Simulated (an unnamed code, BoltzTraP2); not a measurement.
# NaHO: band edges, effective masses and transport

How do electrons and holes move in NaHO? Find the band edges, their curvature and the transport coefficients against doping.

Calculated with the unnamed code; DFT PBEsol, scalar-relativistic, plane waves, PAW.

This is a report of a sequence of runs, with most program output left out.

### 1. The starting structure

It takes space group R3m (No. 160, trigonal). Conventional cell: a = 3.811 Å, b = 3.811 Å, c = 7.622 Å, α = 90.00°, β = 90.00°, γ = 120.00°. Nearest to Na lie 3 H at 2.26 Å and 6 O at 2.44 to 2.65 Å. Nearest to H lie 1 O at 0.97 Å and 3 Na at 2.26 Å. Nearest to O lie 1 H at 0.97 Å and 6 Na at 2.44 to 2.65 Å. Farther neighbours and most contacts between anions are not listed.

Structure file:

```cif
data_structure
_symmetry_space_group_name_H-M 'P 1'
_symmetry_Int_Tables_number 1
_cell_length_a 3.3610
_cell_length_b 3.3610
_cell_length_c 3.3610
_cell_angle_alpha 69.082
_cell_angle_beta 69.082
_cell_angle_gamma 69.082
_cell_volume 31.96
loop_
_atom_site_label
_atom_site_type_symbol
_atom_site_fract_x
_atom_site_fract_y
_atom_site_fract_z
_atom_site_occupancy
Na1 Na 0.01403 0.01403 0.01403 1
H2 H 0.61331 0.61331 0.61331 1
O3 O 0.48587 0.48587 0.48587 1
```

### 2. A first look on a coarse mesh

A cheap first run: it tells metal from semiconductor and sets the mesh and the occupations of what follows.

Contents of input.yaml:

```yaml
crystal:
  lattice:
    - [1.905653, 1.100229, 2.540512]
    - [-1.905653, 1.100229, 2.540512]
    - [0.0, -2.200459, 2.540512]
  atoms:
    - { symbol: Na, position: [0.01403, 0.01403, 0.01403] }
    - { symbol: H, position: [0.613306, 0.613306, 0.613306] }
    - { symbol: O, position: [0.485869, 0.485869, 0.485869] }
kpoints:
  mp_grid: { grid: [6, 6, 6] }
hamiltonian:
  xc: pbesol
scf:
  occupations: { method: gaussian, width: 0.1 }
output:
  forces: true
  stress: true
  eigenvalues: true
```

Run with:

```sh
$ dft run input.yaml --threads 2 --pin off --max-ram 5120MiB --backend cpu --events-out ev --progress --plain --runs-dir out
```

The job ended after 0.83 s (2 threads of Arm Neoverse V1, shared host; peak memory 0.27 GiB).

A gap read on the k-mesh alone can miss the band edges.

Numbers from this step:

- free energy: -2053.6833 eV
- pressure: -2.096 GPa
- energy per atom: -684.5611 eV
- volume per atom: 10.65 Å³
- VBM k: 0, 0, 0
- CBM k: 0, 0, 0
- gap on the ground-state mesh: 3.197 eV
- direct gap on the ground-state mesh: 3.197 eV

Force by atom:

```
atom  x (eV/Å)  y (eV/Å)  z (eV/Å)   size
 Na1     0.000     0.000     0.084  0.084
  H2     0.000     0.000     0.126  0.126
  O3     0.000     0.000    -0.210  0.210
```

The cell starts stretched (-2.1 GPa), and the mesh shows a gap of 3.20 eV.

### 3. Relaxing the structure

Gaps and masses hang on the geometry, which is therefore relaxed at this level first.

input.yaml, the sections that differ from step 2:

```yaml
kpoints:
  mp_grid: { grid: [9, 9, 9] }
scf:
  occupations: { method: gaussian, width: 0.02 }
relax:
  adjacent_minimum: "off"
  f_tol: 0.005
  max_steps: 80
  cell: { stress_tol: 0.05 }
# crystal, hamiltonian, output: as in step 2
```

Run time: 21 s. Hardware: 2 threads; peak memory 0.33 GiB; 41 s of CPU time.

Step by step:

```csv
step,energy less that of the first step (eV),largest force component (eV/Å),pressure (GPa),volume (Å³)
1,0.0000,0.2109,-2.10,31.96
2,-0.0168,0.0998,-0.88,30.75
3,-0.0221,0.0271,0.12,30.00
4,-0.0221,0.0152,0.06,30.07
5,-0.0218,0.1619,0.32,30.15
6,-0.0221,0.0086,0.03,30.12
7,-0.0219,0.0005,0.00,30.20
8*,-0.0176,0.0034,-0.22,30.20
9,-0.0184,0.0015,0.00,29.99
10*,-0.0178,0.0007,-0.02,29.99
```

Relaxation steps marked * repeat the geometry before them on a plane-wave basis chosen anew for their cell, so energy and pressure can jump there. Relaxation step 5 was tried and not accepted.

The run keeps the 6 symmetry operations that it works with, so distortions that break them were not tested.

```csv
"conventional cell, symmetrised",before,after,change
a (Å),3.811,3.748,-1.7 %
b (Å),3.811,3.748,-1.7 %
c (Å),7.622,7.394,-3.0 %
volume (Å³/atom),10.65,10.00,-6.2 %
```

The atoms that moved most (Å, as changes of fractional coordinates times the final cell):

| atom | dx | dy | dz | length |
| --- | --- | --- | --- | --- |
| O3 | 0.000 | 0.000 | -0.031 | 0.031 |
| Na1 | 0.000 | 0.000 | 0.030 | 0.030 |

The relaxed structure:

```cif
data_structure
_symmetry_space_group_name_H-M 'P 1'
_symmetry_Int_Tables_number 1
_cell_length_a 3.2798
_cell_length_b 3.2798
_cell_length_c 3.2798
_cell_angle_alpha 69.695
_cell_angle_beta 69.695
_cell_angle_gamma 69.695
_cell_volume 29.99
loop_
_atom_site_label
_atom_site_type_symbol
_atom_site_fract_x
_atom_site_fract_y
_atom_site_fract_z
_atom_site_occupancy
Na1 Na 0.01807 0.01807 0.01807 1
H2 H 0.61340 0.61340 0.61340 1
O3 O 0.48173 0.48173 0.48173 1
```

This step gave:

| Quantity | Value |
| --- | --- |
| free energy | -2053.7011 eV |
| pressure | -0.01970 GPa |
| energy per atom | -684.5670 eV |
| volume per atom | 9.995 Å³ |
| gap on the ground-state mesh | 3.401 eV |
| direct gap on the ground-state mesh | 3.401 eV |

The relaxation ends with a largest force component of 6.8e-4 eV/Å and a pressure of -0.02 GPa.

### 4. Tight relaxation

The runs that follow take small differences, which need a base closer to rest than an ordinary relaxation gives.

Contents of input.yaml:

```yaml
crystal:
  lattice:
    - [1.8740720088, 1.0819958171, 2.464606266]
    - [-1.8740720088, 1.0819958171, 2.464606266]
    - [0.0, -2.1639921192, 2.4646060531]
  atoms:
    - { symbol: Na, position: [0.0180730877, 0.0180730877, 0.0180730877] }
    - { symbol: H, position: [0.61340153, 0.61340153, 0.61340153] }
    - { symbol: O, position: [0.4817303823, 0.4817303823, 0.4817303823] }
kpoints:
  mp_grid: { grid: [9, 9, 9] }
hamiltonian:
  xc: pbesol
scf:
  occupations: { method: fixed }
output:
  forces: true
  stress: true
  eigenvalues: true
relax:
  adjacent_minimum: "off"
  f_tol: 0.001
  max_steps: 60
  cell: { stress_tol: 0.01 }
```

Run time: 8.8 s. Hardware: 2 threads; peak memory 0.32 GiB.

Little changed from the start: no atom moved by 0.005 Å and no cell edge by 0.1 %.

Numbers from this step:

```yaml
pressure: -6.13e-4 GPa
volume_per_atom: 9.991 Å³
gap_on_the_ground_state_mesh: 3.402 eV
direct_gap_on_the_ground_state_mesh: 3.402 eV
```

### 5. Bands over the whole zone

Transport needs the bands over the whole zone. They are solved at fixed density on 15×15×15 points, with empty bands.

Contents of input.yaml:

```yaml
crystal:
  lattice:
    - [1.8737503579, 1.0818101119, 2.4643238819]
    - [-1.8737503579, 1.0818101119, 2.4643238819]
    - [0.0, -2.1636207086, 2.464323669]
  atoms:
    - { symbol: Na, position: [0.0180527677, 0.0180527677, 0.0180527677] }
    - { symbol: H, position: [0.613417836, 0.613417836, 0.613417836] }
    - { symbol: O, position: [0.4817343962, 0.4817343962, 0.4817343962] }
kpoints:
  mp_grid: { grid: [9, 9, 9] }
  band_path:
    path:
      - [[0.0, 0.0, 0.0], [0.5, 0.5, 0.5], [0.70485929, 0.29514071, 0.5]]
      - [[0.5, -0.29514071, 0.29514071], [0.5, 0.0, 0.0], [0.0, 0.0, 0.0], [0.39757036, -0.39757036, 0.0]]
      - [[0.60242964, 0.0, 0.39757036], [0.5, 0.0, 0.5], [0.0, 0.0, 0.0]]
    npoints: 8
hamiltonian:
  xc: pbesol
scf:
  occupations: { method: gaussian, width: 0.01 }
  n_extra_bands: 9
output:
  eigenvalues: true
  boltztrap: { nscf_kmesh: [15, 15, 15] }
checkpoint:
  read: start.run
  write: ck
  compress: false
  write_wavefunctions: false
  write_every: 100000
```

Wall time 7.8 s (2 threads); peak memory 0.31 GiB; 15 s of CPU time.

This step gave:

* free energy: -2053.7012 eV
* energy per atom: -684.5671 eV

Electronic bands along the path, in eV, zero at the Fermi level of the run; v1 is the highest filled band, c1 the lowest empty one:

```csv
point,v3,v2,v1,c1
Γ,-4.97,-1.70,-1.70,1.70
halfway,-6.11,-2.02,-2.02,4.09
T,-6.96,-2.31,-2.31,5.53
halfway,-6.79,-2.48,-2.35,6.01
H2,-6.40,-2.67,-2.53,6.65
jump to H0,-6.40,-2.67,-2.53,6.65
halfway,-5.95,-2.92,-2.32,5.82
L,-5.88,-3.06,-1.81,4.80
halfway,-5.39,-2.62,-1.75,3.35
Γ,-4.97,-1.70,-1.70,1.70
halfway,-5.42,-2.97,-1.95,4.12
S0,-6.16,-2.81,-2.32,6.30
jump to S2,-6.16,-2.81,-2.32,6.30
halfway,-6.25,-2.62,-2.36,6.37
F,-6.29,-2.54,-2.38,6.37
halfway,-5.73,-2.28,-2.15,4.12
Γ,-4.97,-1.70,-1.70,1.70
```

On this path the gap is direct, 3.40 eV, with the valence top at Γ and the conduction bottom at Γ.

### 6. Curvature at the band edges

The curvature is taken from levels at small steps around each extremum, in 13 directions and at two step lengths.

input.yaml, the sections that differ from step 5:

```yaml
kpoints:
  mp_grid: { grid: [9, 9, 9] }
output:
  eigenvalues: true
  eigenstates:
    kpoints:
      - [0.0, 0.0, 0.0]
      - [0.002385733, -0.002385733, 0.0]
      - [0.001377403, 0.001377403, -0.002754807]
      - [0.003137675, 0.003137675, 0.003137674]
      - [0.002660939, -0.000712997, -0.001947943]
      - [0.000712997, -0.002660939, 0.001947943]
      - [0.003905639, 0.000531703, 0.002218671]
      - [-0.000531703, -0.003905639, -0.002218671]
      [... 98 more points cut here ...]
# crystal, hamiltonian, scf, checkpoint: as in step 5
```

The job ended after 3.6 s (2 threads; peak memory 0.3 GiB).

Numbers from this step:

* gap: 3.402 eV
* least direct gap at the extrema: 3.402 eV

Principal masses from central differences at 0.008 and 0.03 1/Å; none where several bands meet, where no mass tensor could be fitted or where the gap at the point is too small for a parabola. Band extrema:

```csv
band,point,k1,k2,k3,valleys in the zone,degeneracy,E - E_VBM (eV),direct gap there (eV),m1 (m_e),m2 (m_e),m3 (m_e),DOS mass of one valley (m_e),conductivity mass (m_e),non-parabolicity (1/eV)
conduction,Γ,0,0,0,1,1,3.402,3.402,0.408,0.408,0.48,0.431,0.43,-
valence,Γ,0,0,0,1,2,0,3.402,-,-,-,-,-,-
```

Cartesian directions of the cell. Directional masses, by row:

```
      band  point  branch from the edge  offset from the edge (eV)  m along 100 (m_e)  m along 010 (m_e)  m along 001 (m_e)  m along 110 (m_e)  m along 101 (m_e)  m along 011 (m_e)  m along 111 (m_e)
conduction      Γ                     1                          0              0.408              0.408               0.48              0.408              0.441              0.441               0.43
   valence      Γ                     1                          0               5.84               5.84               3.75               5.84               5.41               2.58               12.4
   valence      Γ                     2                          0              0.562              0.562               3.75              0.562              0.949               1.18              0.718
```

The band alignment (eV, zero at the valence-band maximum):

|  | energy (eV) |
| --- | --- |
| conduction Γ | 3.40 |
| valence Γ | 0.00 |
| valence Γ | 0.00 |

The refined gap is 3.402 eV, within a few meV of the value on the ground-state mesh.

[end of part 1 of 3]

[Launcher and loader lines and one remark on files are left out of these logs.]

[Logs are printed without paths, hosts, clocks, repeated set-up lines and the standing remarks that a program may print on its own settings, such as how far it seeks lower states.]

[Hosts, paths, dates, database ids (printed as entryN), source tags and the programs' standing remarks are cut or masked in the printed files.]
